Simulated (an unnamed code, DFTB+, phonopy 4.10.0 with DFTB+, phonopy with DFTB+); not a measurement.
# AgI (Fm-3m): cheap methods against DFT phonons, part 2 of 2

What does a cheap method lose on the vibrations of AgI (Fm-3m)?

unnamed code; DFT LDA, scalar-relativistic, plane waves, PAW (first level; the others are named where they enter).

So far, highest frequency (cm⁻¹): step 6 (linear response in the unnamed code, LDA) 114; step 8 (from forces to phonons, DFTB+ GFN1-xTB) 160.

## Step 12: From forces to phonons, DFTB+ GFN1-xTB (own cell)

Input file phonons.py:

```python
import numpy as np
import phonopy

ph = phonopy.load('phonopy_disp.yaml', produce_fc=False, is_nac=False)
f = np.load('forces.npy')
ph.forces = f - f.mean(axis=1, keepdims=True)
ph.produce_force_constants()
ph.symmetrize_force_constants()
ph.run_mesh([3, 3, 3], is_gamma_center=True)
m = ph.get_mesh_dict()
for q, w, x in zip(m['qpoints'], m['weights'], m['frequencies']):
    print('q', np.round(q, 4), 'weight', w, 'THz', np.round(x, 3))
ph.run_mesh([15, 15, 15], is_gamma_center=True)
ph.run_thermal_properties(temperatures=[100, 300], cutoff_frequency=0.05)
for t, F, S, C in zip(*ph.thermal_properties.thermal_properties):
    print(f'T {t:.0f} K  F {F:.3f} kJ/mol  S {S:.3f} J/K/mol  Cv {C:.3f} J/K/mol')
```

Command:

```console
python phonons.py
```

Worked out from the results:

- share of modes beyond 3i cm⁻¹ on the dense interpolated mesh: 0
- mean frequency: 73 cm⁻¹
- Debye temperature (second moment): 145 K
- logarithmic mean frequency: 66.8 cm⁻¹
- lowest frequency on the path: -0.3709 cm⁻¹
- highest optical zone-centre mode (no LO-TO term): 54.12 cm⁻¹
- lowest optical zone-centre mode: 54.12 cm⁻¹
- lowest mode on the q mesh (acoustic ones at the zone centre apart): 29.13 cm⁻¹
- zero-point energy per atom: 13.58 meV
- heat capacity at 300 K: 24.65 J/(mol atoms K)
- vibrational entropy at 300 K: 53.49 J/(mol atoms K)

No LO-TO term; unit eigenvectors of the mass-weighted matrix. The modes at Γ (shares of kinetic energy by element, %):

| mode | frequency (cm⁻¹) | symmetry | Ag % | I % |
| --- | --- | --- | --- | --- |
| 1 | 0.0 | T1u | 46 | 54 |
| 2 | 0.0 | T1u | 46 | 54 |
| 3 | 0.0 | T1u | 46 | 54 |
| 4 | 54.1 | T1u | 54 | 46 |
| 5 | 54.1 | T1u | 54 | 46 |
| 6 | 54.1 | T1u | 54 | 46 |

Frequencies (cm⁻¹) at each irreducible wavevector; negative means imaginary. Frequencies by wavevector:

| q (fractions) | star | mode 1 | mode 2 | mode 3 | mode 4 | mode 5 | mode 6 |
| --- | --- | --- | --- | --- | --- | --- | --- |
| 0 0 0 | 1 | 0 | 0 | 0 | 54.12 | 54.12 | 54.12 |
| 0.3333 0 0 | 8 | 49.53 | 49.53 | 62.76 | 62.76 | 86.51 | 122.8 |
| 0.3333 0.3333 0 | 6 | 29.13 | 29.13 | 74.26 | 85.1 | 85.1 | 109.8 |
| -0.3333 0.3333 0 | 12 | 45.59 | 47.89 | 78.75 | 80.98 | 108.4 | 111.2 |

Phonopy, no LO-TO term. Phonon branches along the path, in cm⁻¹:

| point | branch 1 | branch 2 | branch 3 | branch 4 | branch 5 | branch 6 |
| --- | --- | --- | --- | --- | --- | --- |
| Γ | 0 | 0 | 0 | 54 | 54 | 54 |
| halfway | 22 | 22 | 78 | 78 | 78 | 94 |
| X | 33 | 33 | 58 | 91 | 91 | 120 |
| halfway | 36 | 43 | 56 | 90 | 96 | 118 |
| U | 44 | 51 | 65 | 85 | 106 | 113 |
| jump to K | 44 | 51 | 65 | 85 | 106 | 113 |
| halfway | 20 | 52 | 59 | 82 | 85 | 107 |
| Γ | 0 | 0 | 0 | 54 | 54 | 54 |
| halfway | 40 | 40 | 61 | 61 | 66 | 109 |
| L | 59 | 59 | 63 | 63 | 109 | 130 |
| halfway | 48 | 52 | 77 | 78 | 103 | 120 |
| W | 44 | 44 | 76 | 88 | 108 | 108 |
| halfway | 34 | 54 | 55 | 92 | 97 | 117 |
| X | 33 | 33 | 58 | 91 | 91 | 120 |

The phonon density of states has structure finer than the step of the table below, so its rows give means over 5 cm⁻¹, whole bins alone (the curve runs from -10 to 144 cm⁻¹). Peaks (cm⁻¹: height): Ag 55.7: 0.0587, 102.1: 0.0381; I 53.8: 0.0454, 87.6: 0.0384, 103.0: 0.0331, 114.6: 0.0619.

Phonopy on the run's constants, 17x17x17 mesh, Gaussian sigma 2.0 cm-1. Table of phonon density of states by wavenumber; means over each step; values in 1/cm⁻¹/cell:

| wavenumber (cm⁻¹) | Ag | I |
| --- | --- | --- |
| -5 | 1.6e-5 | 2.1e-5 |
| 0 | 3.7e-4 | 4.1e-4 |
| 5 | 8.3e-4 | 8.5e-4 |
| 10 | 0.00215 | 0.00214 |
| 15 | 0.00406 | 0.00376 |
| 20 | 0.00597 | 0.00516 |
| 25 | 0.00986 | 0.00788 |
| 30 | 0.0183 | 0.0125 |
| 35 | 0.0299 | 0.0187 |
| 40 | 0.0327 | 0.0206 |
| 45 | 0.0368 | 0.0247 |
| 50 | 0.0450 | 0.0347 |
| 55 | 0.0569 | 0.0435 |
| 60 | 0.0480 | 0.0313 |
| 65 | 0.0355 | 0.0238 |
| 70 | 0.0343 | 0.0255 |
| 75 | 0.0340 | 0.0260 |
| 80 | 0.0305 | 0.0284 |
| 85 | 0.0309 | 0.0350 |
| 90 | 0.0324 | 0.0327 |
| 95 | 0.0242 | 0.0202 |
| 100 | 0.0323 | 0.0273 |
| 105 | 0.0277 | 0.0296 |
| 110 | 0.00989 | 0.0345 |
| 115 | 0.0106 | 0.0572 |
| 120 | 0.00495 | 0.0322 |
| 125 | 0.00162 | 0.0161 |
| 130 | 3.8e-4 | 0.00521 |
| 135 | 8.2e-6 | 1.6e-4 |
| 140 | 0 | 0 |

Harmonic thermodynamic functions per atom, summed over the density of states scaled to three modes an atom; melting is ignored. Thermodynamic functions:

| T (K) | F_vib (meV/atom) | S (J/mol-atom/K) | C_V (J/mol-atom/K) |
| --- | --- | --- | --- |
| 0 | 13.58 | 0 | 0 |
| 50 | 11.02 | 13.12 | 17.31 |
| 100 | 0.31 | 27.2 | 22.54 |
| 200 | -37.23 | 43.55 | 24.3 |
| 300 | -87.85 | 53.49 | 24.65 |
| 400 | -147.1 | 60.6 | 24.78 |
| 500 | -212.9 | 66.14 | 24.84 |
| 600 | -283.9 | 70.67 | 24.87 |
| 700 | -359.2 | 74.5 | 24.89 |
| 800 | -438.1 | 77.83 | 24.9 |
| 900 | -520.4 | 80.76 | 24.91 |
| 1000 | -605.5 | 83.39 | 24.92 |

The highest mode goes from 114 cm⁻¹ in the first level to 130 cm⁻¹, in a cell 12.0 % larger.

## Step 13: The two compared: unnamed-code LDA and DFTB+ GFN1-xTB (own cell)

Modes are paired by rank here, not by symmetry.

Worked out from the results:

```yaml
root_mean_square_difference: 10.37 cm⁻¹
largest_difference: 20.37 cm⁻¹
```

The 12 of 21 modes that differ most. Frequencies side by side:

| q (reciprocal lattice) | mode | unnamed-code LDA (cm⁻¹) | DFTB+ GFN1-xTB (own cell) (cm⁻¹) |
| --- | --- | --- | --- |
| 0 0 0 | 4 | 74.49 | 54.12 |
| 0 0 0 | 5 | 74.49 | 54.12 |
| 0 0 0 | 6 | 74.49 | 54.12 |
| 0 0 0.3333 | 1 | 31.46 | 49.53 |
| 0 0 0.3333 | 2 | 31.46 | 49.53 |
| 0 0 0.3333 | 3 | 67.34 | 62.76 |
| 0 0 0.3333 | 5 | 81.8 | 86.51 |
| 0 0 0.3333 | 6 | 114 | 122.8 |
| 0 0.3333 0.3333 | 4 | 91.99 | 85.1 |
| 0 0.3333 0.3333 | 5 | 91.99 | 85.1 |
| 0 0.3333 0.3333 | 6 | 104.5 | 109.8 |
| 0 0.3333 -0.3333 | 4 | 75.39 | 80.98 |

Differences on the mesh leave out the acoustic modes at Γ and count each listed wavevector once.

The largest difference on the solved modes is 20.4 cm⁻¹, 18 % of the first level's highest frequency, between 74 and 54 cm⁻¹ as paired by rank.

## Step 14: Forces on displaced supercells, DFTB+ GFN2-xTB

Extended tight binding keeps a minimal basis and fitted matrix elements, to save cost against DFT; its parameters were fitted to molecules.

This step: GFN2-xTB tight binding, periodic (DFTB+ 25.1).

Input file forces.py:

```python
import os
import numpy as np
from ase.io import read, write
from ase.units import Rydberg
from ase.calculators.dftb import Dftb
from glob import glob

def calculator(label):
    return Dftb(label=label, directory=label, kpts={'size': (4, 4, 4), 'gamma': True}, Hamiltonian_='xTB', Hamiltonian_Method='GFN2-xTB', Hamiltonian_SCCTolerance=1e-8, Hamiltonian_MaxSCCIterations=200, Hamiltonian_Filling='Fermi { Temperature [K] = 1160 }', Hamiltonian_Mixer='Broyden { MixingParameter = 0.1 }')

forces = []
for name in sorted(glob('POSCAR-*')):
    atoms = read(name, format='vasp')
    atoms.calc = calculator(name.replace('POSCAR', 'disp'))
    forces.append(atoms.get_forces())
    print(name, 'energy', round(atoms.get_potential_energy(), 6), 'eV  largest force', round(float(abs(forces[-1]).max()), 5), 'eV/A', flush=True)
np.save('forces.npy', np.array(forces))
```

Input file POSCAR:

```
Ag I 
 1.0000000000000000
    -2.9496692963087381    0.0000000000000000    2.9496692963087381
    -0.0000000000000000    2.9496692963087381    2.9496692963087381
    -2.9496692963087381    2.9496692963087381    0.0000000000000000
 Ag  I  
   1   1
Direct
  0.0000000000000000 -0.0000000000000000  0.0000000000000000
  0.4999999999999999  0.4999999999999999  0.4999999999999998
```

Input file displace.py:

```python
import phonopy
from phonopy.interface.calculator import read_crystal_structure, write_supercells_with_displacements
cell, info = read_crystal_structure('POSCAR', interface_mode='vasp')
ph = phonopy.Phonopy(cell, supercell_matrix=[3, 3, 3], primitive_matrix='P')
ph.generate_displacements(distance=0.03)
write_supercells_with_displacements('vasp', ph.supercell, ph.supercells_with_displacements)
ph.save('phonopy_disp.yaml')
print(len(ph.supercells_with_displacements), 'displaced supercells of', len(ph.supercell), 'atoms')
```

Command:

```console
python displace.py
OMP_NUM_THREADS=2 python forces.py
```

The largest force components lie between 0.087 and 0.13 eV/Å.

## Step 15: From forces to phonons, DFTB+ GFN2-xTB

phonons.py is that of step 12.

Command:

```console
python phonons.py
```

Worked out from the results:

* mean frequency: 100.7 cm⁻¹
* Debye temperature (second moment): 200 K
* logarithmic mean frequency: 91.9 cm⁻¹
* lowest frequency on the path: 0 cm⁻¹
* highest optical zone-centre mode (no LO-TO term): 135.8 cm⁻¹
* lowest optical zone-centre mode: 135.8 cm⁻¹
* lowest mode on the q mesh (acoustic ones at the zone centre apart): 42.64 cm⁻¹
* zero-point energy per atom: 18.72 meV
* heat capacity at 300 K: 24.40 J/(mol atoms K)
* vibrational entropy at 300 K: 45.68 J/(mol atoms K)

No LO-TO term; unit eigenvectors of the mass-weighted matrix. The modes at Γ (shares of kinetic energy by element, %):

| mode | frequency (cm⁻¹) | symmetry | Ag % | I % |
| --- | --- | --- | --- | --- |
| 1 | 0.0 | T1u | 46 | 54 |
| 2 | 0.0 | T1u | 46 | 54 |
| 3 | 0.0 | T1u | 46 | 54 |
| 4 | 135.8 | T1u | 54 | 46 |
| 5 | 135.8 | T1u | 54 | 46 |
| 6 | 135.8 | T1u | 54 | 46 |

Frequencies (cm⁻¹) at each irreducible wavevector; negative means imaginary. Frequencies by wavevector:

| q (fractions) | star | mode 1 | mode 2 | mode 3 | mode 4 | mode 5 | mode 6 |
| --- | --- | --- | --- | --- | --- | --- | --- |
| 0 0 0 | 1 | 0 | 0 | 0 | 135.8 | 135.8 | 135.8 |
| 0.3333 0 0 | 8 | 70.18 | 70.18 | 90.5 | 115.7 | 115.7 | 148.3 |
| 0.3333 0.3333 0 | 6 | 42.64 | 42.64 | 76.99 | 137.8 | 145.1 | 145.1 |
| -0.3333 0.3333 0 | 12 | 43.72 | 72.43 | 86.47 | 123.7 | 139.8 | 152.1 |

The top of the spectrum, reached at another wavevector, goes from 114 cm⁻¹ in the first level to 158 cm⁻¹ in the same cell, which was relaxed with LDA and not with GFN2-xTB.

## Step 16: The two compared: unnamed-code LDA and DFTB+ GFN2-xTB

Worked out from the results:

* root-mean-square difference: 39.45 cm⁻¹
* largest difference: 61.31 cm⁻¹

The 12 of 21 modes that differ most. Frequencies side by side:

| q (reciprocal lattice) | mode | unnamed-code LDA (cm⁻¹) | DFTB+ GFN2-xTB (cm⁻¹) |
| --- | --- | --- | --- |
| 0 0 0 | 4 | 74.49 | 135.8 |
| 0 0 0 | 5 | 74.49 | 135.8 |
| 0 0 0 | 6 | 74.49 | 135.8 |
| 0 0 0.3333 | 1 | 31.46 | 70.18 |
| 0 0 0.3333 | 2 | 31.46 | 70.18 |
| 0 0 0.3333 | 4 | 67.34 | 115.7 |
| 0 0 0.3333 | 6 | 114 | 148.3 |
| 0 0.3333 0.3333 | 4 | 91.99 | 137.8 |
| 0 0.3333 0.3333 | 5 | 91.99 | 145.1 |
| 0 0.3333 0.3333 | 6 | 104.5 | 145.1 |
| 0 0.3333 -0.3333 | 4 | 75.39 | 123.7 |
| 0 0.3333 -0.3333 | 6 | 109.1 | 152.1 |

Differences on the mesh leave out the acoustic modes at Γ and count each listed wavevector once.

The largest difference on the solved modes is 61.3 cm⁻¹, 54 % of the first level's highest frequency, between 74 and 136 cm⁻¹ as paired by rank.

## Step 17: All levels side by side

Results are set side by side.

The reference's highest value is that of its solved modes. Ladder, by row:

| level | volume (Å³/atom) | highest (cm⁻¹) | mean of the real modes (cm⁻¹) | deepest imaginary point, path included (cm⁻¹; 0: none) | zero-point energy (eV/cell) | CPU time (s) |
| --- | --- | --- | --- | --- | --- | --- |
| unnamed-code LDA | 25.66 | 114 | 70.5 | 0 | 0.02624 | 543.6 |
| DFTB+ GFN1-xTB | 25.66 | 160.4 | 91.2 | -10.1 | – | – |
| DFTB+ GFN1-xTB (own cell) | 28.75 | 129.7 | 73 | 0 | 0.02716 | – |
| DFTB+ GFN2-xTB | 25.66 | 158.5 | 100.7 | 0 | 0.03744 | – |

The highest mode spans 114.0 to 160.4 cm⁻¹ over the rows.

## Step 18: Outcome

| Quantity | Value |
| --- | --- |
| space group after relaxation | Fm-3m |
| volume per atom | 25.7 Å³ |
| gap on the k-mesh | 0.157 eV |
| highest optical zone-centre mode (no LO-TO term) (first level) | 74.5 cm⁻¹ |
| lowest mode on the q mesh (acoustic ones at the zone centre apart) (first level) | 29.8 cm⁻¹ |
| zero-point energy per atom (first level) | 13.1 meV |
| heat capacity at 300 K (first level) | 24.7 J/(mol atoms K) |
| highest frequency, unnamed-code LDA | 114 cm⁻¹ |
| highest frequency, DFTB+ GFN1-xTB | 160.4 cm⁻¹ |
| highest frequency, DFTB+ GFN1-xTB (own cell) | 129.7 cm⁻¹ |
| highest frequency, DFTB+ GFN2-xTB | 158.5 cm⁻¹ |

In words: In the first level's cell, DFTB+ GFN1-xTB misses unnamed-code LDA by 23 %, and DFTB+ GFN2-xTB, the farthest, misses it by 35 % of its highest frequency (root mean square). Each in its own relaxed cell, DFTB+ GFN1-xTB misses unnamed-code LDA by 9.1 % of its highest frequency (root mean square). With unnamed-code LDA, AgI is stable on the wavevectors solved, and its spectrum reaches 114 cm⁻¹. Where modes are paired by rank, a crossing of modes can hide larger changes than these shares show. The relaxed volume lies over 12 % from the listed cell, so the listed entry may be faulty or another phase. On stability, DFTB+ GFN1-xTB disagrees with the reference. No LO-TO term was added to the displaced-cell results, so polar modes near Γ lack their splitting. Fitted and semiempirical models are trusted only near the systems that they were fitted to. These are harmonic frequencies at zero temperature: anharmonic shifts and linewidths and thermal expansion are left out. Spin-orbit coupling is left out, which can matter for the heavy elements here. The structure comes from a database and need not be the phase that is stable at ambient conditions.

[Host names and launcher messages were left out of these logs when they were recorded.]

[Logs are printed without paths, hosts, clocks, repeated set-up lines and the standing remarks that a program may print on its own settings, such as how far it seeks lower states.]

[Hosts, paths, dates, database ids (printed as entryN), source tags and the programs' standing remarks are cut or masked in the printed files.]
